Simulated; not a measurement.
# Screening in GeSe (Pnma), part 2 of 2

Wanted: ε∞ of GeSe (Pnma) from perturbation theory, a sum over states and the RPA step of G0W0, with cost.

Linear response on PBE, plane waves, PAW. Known limits of the many-body steps: not at the basis limit; no spin-orbit coupling; coarse k mesh.

So far. Step 2 (Response to a homogeneous field): One over ε∞ averages 0.06, well under the quarter of exact exchange in PBE0, which by this rule of thumb may open the gap too far. Step 3 (Independent-particle spectrum): The sum gives ε∞ = 17.86, 19.58 and 18.56 without local fields.

The database entry behind the starting cell differs from later determinations by our own check (about 0.3 % short), so it need not match the best structure at ambient conditions.

In doubt: the program warns that the response may not be converged on this k-mesh (step 2), which bears on dielectric and field responses.

**3. Independent-particle spectrum (continued)**

Level of this step: independent-particle optics on PBE, plane waves, PAW.

Independent particles, no local fields, Gaussian width 0.2 eV. ε₁ against photon energy:

| photon energy (eV) | xx | yy | zz |
| --- | --- | --- | --- |
| 0.0 | 17.8 | 19.5 | 18.5 |
| 0.5 | 18.5 | 20.2 | 19.3 |
| 1.0 | 21.6 | 23.0 | 22.6 |
| 1.5 | 28.2 | 31.9 | 26.7 |
| 2.0 | 20.3 | 31.8 | 23.4 |
| 2.5 | 13.0 | 14.8 | 21.8 |
| 3.0 | 12.4 | 4.55 | 10.5 |
| 3.5 | 7.21 | -0.828 | 1.14 |
| 4.0 | -0.752 | -6.41 | -6.62 |
| 4.5 | -3.51 | -6.43 | -8.01 |
| 5.0 | -4.70 | -5.09 | -6.47 |
| 5.5 | -6.02 | -4.89 | -5.52 |
| 6.0 | -6.77 | -6.06 | -4.93 |
| 6.5 | -5.36 | -4.81 | -3.88 |
| 7.0 | -3.44 | -3.70 | -3.41 |
| 7.5 | -2.68 | -2.38 | -2.20 |
| 8.0 | -2.39 | -2.33 | -1.64 |
| 8.5 | -1.93 | -2.08 | -1.19 |
| 9.0 | -1.29 | -2.05 | -1.86 |
| 9.5 | -1.79 | -1.99 | -1.87 |
| 10.0 | -2.29 | -1.90 | -1.49 |
| 10.5 | -2.29 | -1.72 | -1.38 |
| 11.0 | -1.91 | -1.71 | -1.59 |
| 11.5 | -1.67 | -1.51 | -1.66 |
| 12.0 | -1.51 | -1.31 | -1.51 |
| 12.5 | -1.26 | -1.12 | -1.32 |
| 13.0 | -0.978 | -0.986 | -1.06 |
| 13.5 | -0.786 | -0.779 | -0.871 |
| 14.0 | -0.612 | -0.596 | -0.674 |
| 14.5 | -0.501 | -0.476 | -0.534 |
| 15.0 | -0.430 | -0.387 | -0.415 |
| 15.5 | -0.349 | -0.321 | -0.358 |
| 16.0 | -0.259 | -0.251 | -0.276 |
| 16.5 | -0.211 | -0.175 | -0.205 |
| 17.0 | -0.141 | -0.113 | -0.147 |
| 17.5 | -0.0761 | -0.0605 | -0.0988 |
| 18.0 | -0.0244 | -0.0213 | -0.0495 |
| 18.5 | 0.00533 | 0.0259 | 0.00599 |
| 19.0 | 0.0737 | 0.0764 | 0.0658 |
| 19.5 | 0.132 | 0.125 | 0.121 |
| 20.0 | 0.182 | 0.167 | 0.175 |
| 20.5 | 0.237 | 0.220 | 0.225 |
| 21.0 | 0.284 | 0.263 | 0.267 |
| 21.5 | 0.320 | 0.310 | 0.305 |
| 22.0 | 0.356 | 0.355 | 0.344 |
| 22.5 | 0.382 | 0.383 | 0.378 |
| 23.0 | 0.414 | 0.414 | 0.413 |
| 23.5 | 0.445 | 0.449 | 0.445 |
| 24.0 | 0.480 | 0.486 | 0.479 |
| 24.5 | 0.514 | 0.520 | 0.515 |
| 25.0 | 0.553 | 0.561 | 0.554 |

**4. RPA screening from the G0W0 run**

Now the one-shot GW correction: screening in the RPA, then the self-energy of the levels asked for.

This step: G0W0 on PBE, plane waves, PAW.

input.yaml reads:

```yaml
crystal:
  lattice:
    - [10.79, 0.0, 0.0]
    - [0.0, 3.82, 0.0]
    - [0.0, 0.0, 4.38]
  atoms:
    - { symbol: Ge, position: [0.121, 0.75, 0.894] }
    - { symbol: Ge, position: [0.621, 0.75, 0.606] }
    - { symbol: Ge, position: [0.379, 0.25, 0.394] }
    - { symbol: Ge, position: [0.879, 0.25, 0.106] }
    - { symbol: Se, position: [0.852, 0.75, 0.497] }
    - { symbol: Se, position: [0.352, 0.75, 0.003] }
    - { symbol: Se, position: [0.648, 0.25, 0.997] }
    - { symbol: Se, position: [0.148, 0.25, 0.503] }
kpoints:
  mp_grid: { grid: [2, 4, 4] }
hamiltonian:
  xc: pbe
scf:
  occupations: { method: fixed }
gw:
  n_empty_bands: 1073
  ecut_chi: 190.0
  qp_bands: [v2, c2]
  qp_kpoints: band_edges
  screening: { model: contour_deformation }
```

Run with:

```
> dft run input.yaml --threads 3 --pin off --max-ram 92160MiB --backend cuda --events-out ev --progress --plain --runs-dir out --devices 1 --max-vram 13GiB  # rebuilt from the run's record
```

Numbers of over 12 decimals in the logs are rounded to 6 here.

The program printed:

```text
GPUs: using 1 of 1 available (devices: 1).
[...]
GPU FFT provider: cuFFT
GPU libraries: cuBLAS 13.8.2, cuFFT 12.4.0, cuSOLVER 12.3.4
Crystal: 8 atoms, lattice volume = 180.534 Å³
Basis set: ecut = 420 eV, 3547 PW (Γ)
Bands: 72, of which v1, the nominal top of the filled ones, is band 60 counted from 1 (59 counted from 0)
Symmetry: 8 space group operations
[...]
k-points: 18 of 32
[...]
1    62     10.4118    -9.4416    -3.7959   -13.1510  0.7701    10.3254    10.3253  root
[...]
15    59      7.2763   -15.5597     1.2135   -13.7629  0.7418     6.6841     6.6930  root
    15    60      7.2763   -15.5597     1.2135   -13.7629  0.7418     6.6841     6.6930  root
    15    61     10.3731    -9.3487    -3.7604   -12.9991  0.7678    10.2633    10.2631  root
    15    62     10.3731    -9.3487    -3.7604   -12.9991  0.7678    10.2633    10.2631  root
[key lines of the parts left out:]
SCF converged after 6 iterations
Free energy (F): -39057.959961 eV
Fermi energy:    8.793721 eV
```

Run time: 2.6 min. Hardware: 1 × NVIDIA H100 80GB HBM3 (shared by 6 runs) with 3 threads of AMD EPYC 7R13 (Zen 3), shared host; peak memory 5.8 GiB.

This step gave:

| Item | Value |
| --- | --- |
| bands summed | 1133 |
| RPA ε∞ on this mesh (eigenvalues) | 13.15, 14.09, 21.59 |
| plane waves in the screening matrix | 1077 |
| G0W0 gap on the mesh | 1.167 eV |
| k of the valence top | 0, 0, 0 |
| k of the conduction bottom | 0, 0, 0 |
| starting gap on the mesh | 0.7349 eV |
| least direct G0W0 gap on the computed points | 1.167 eV |

The gap on the mesh goes from 0.73 eV to 1.17 eV, a correction of +0.43 eV. Between the two edge states, bare exchange in place of the xc potential would open the gap by 4.85 eV, and correlation takes back 4.41 eV.

Mean over the mesh in bins of 0.25 1/Å. Table of static inverse dielectric function, diagonal by length of q+G:

```
length of q+G (Å⁻¹)  static inverse dielectric function, diagonal
               0.32                                        0.0999
               0.54                                         0.149
               0.99                                         0.276
               1.24                                         0.359
               1.50                                         0.438
               1.76                                         0.519
               2.25                                         0.643
               2.51                                         0.700
               2.75                                         0.744
               3.26                                         0.817
               3.50                                         0.846
               3.76                                         0.875
               4.01                                         0.898
               4.51                                         0.932
               4.75                                         0.944
               5.00                                         0.953
               5.50                                         0.967
               5.75                                         0.973
               6.00                                         0.977
               6.25                                         0.981
               6.75                                         0.987
               6.97                                         0.990
```

**5. The values together**

Times are wall times on 1 × NVIDIA H100 80GB HBM3 (shared by 6 runs) with 3 threads of AMD EPYC 7R13 (Zen 3), shared host, good to a factor of about two.

```csv
method,mesh,"ε∞, low",middle,high,mean,time
perturbation theory (local fields and xc kernel),2×6×6 (response on 1008 points),16.30,17.08,18.63,17.34,2 min
sum over states (no local fields),2×6×6,17.86,18.56,19.58,18.66,1.9 min
"RPA with local fields, on the GW mesh",2×4×4,13.15,14.09,21.59,16.28,2.6 min
```

**6. Results**

| Item | Value |
| --- | --- |
| perturbation theory (local fields and xc kernel) | 16.30, 17.08, 18.63 |
| sum over states (no local fields) | 17.86, 18.56, 19.58 |
| RPA with local fields, on the GW mesh | 13.15, 14.09, 21.59 |

Mean Born effective charge: Ge1 2.99, Se5 -2.99 e. The most distinct maxima of the ε₂ (xx) lie at 2.1 and 3.8 eV, the highest at 3.8 eV. The loss function (xx) has its highest peak at 18.8 eV. The sum without local fields gives 18.66 in the mean against 17.34 by perturbation theory; local fields lower ε∞ and the xc kernel gives part of it back, though the sum also carries the error of its own mesh. The RPA values on the 2×4×4 mesh average 0.94 times those of perturbation theory (means 16.28 and 17.34, which can hide unlike anisotropies). Without the xc kernel RPA should lie a little lower, as the mean does. PBE usually puts the gap too low, which tends to raise ε∞. Ions are clamped, so the lattice part of the static constant is not in these numbers.

[Paths, hosts, dates, memory and timing lines, banners, echoed tables and standing remarks are left out of the program output.]

[Logs are printed without paths, hosts, clocks, repeated set-up lines and the standing remarks that a program may print on its own settings, such as how far it seeks lower states.]

[Runs of the session that timed out or met a known fault of the program may be left out.]

[Cells called generated may have been cut or substituted from an entry of the Crystallography Open Database or the Materials Project.]

[Hosts, paths, dates, database ids (printed as entryN), source tags and the programs' standing remarks are cut or masked in the printed files.]
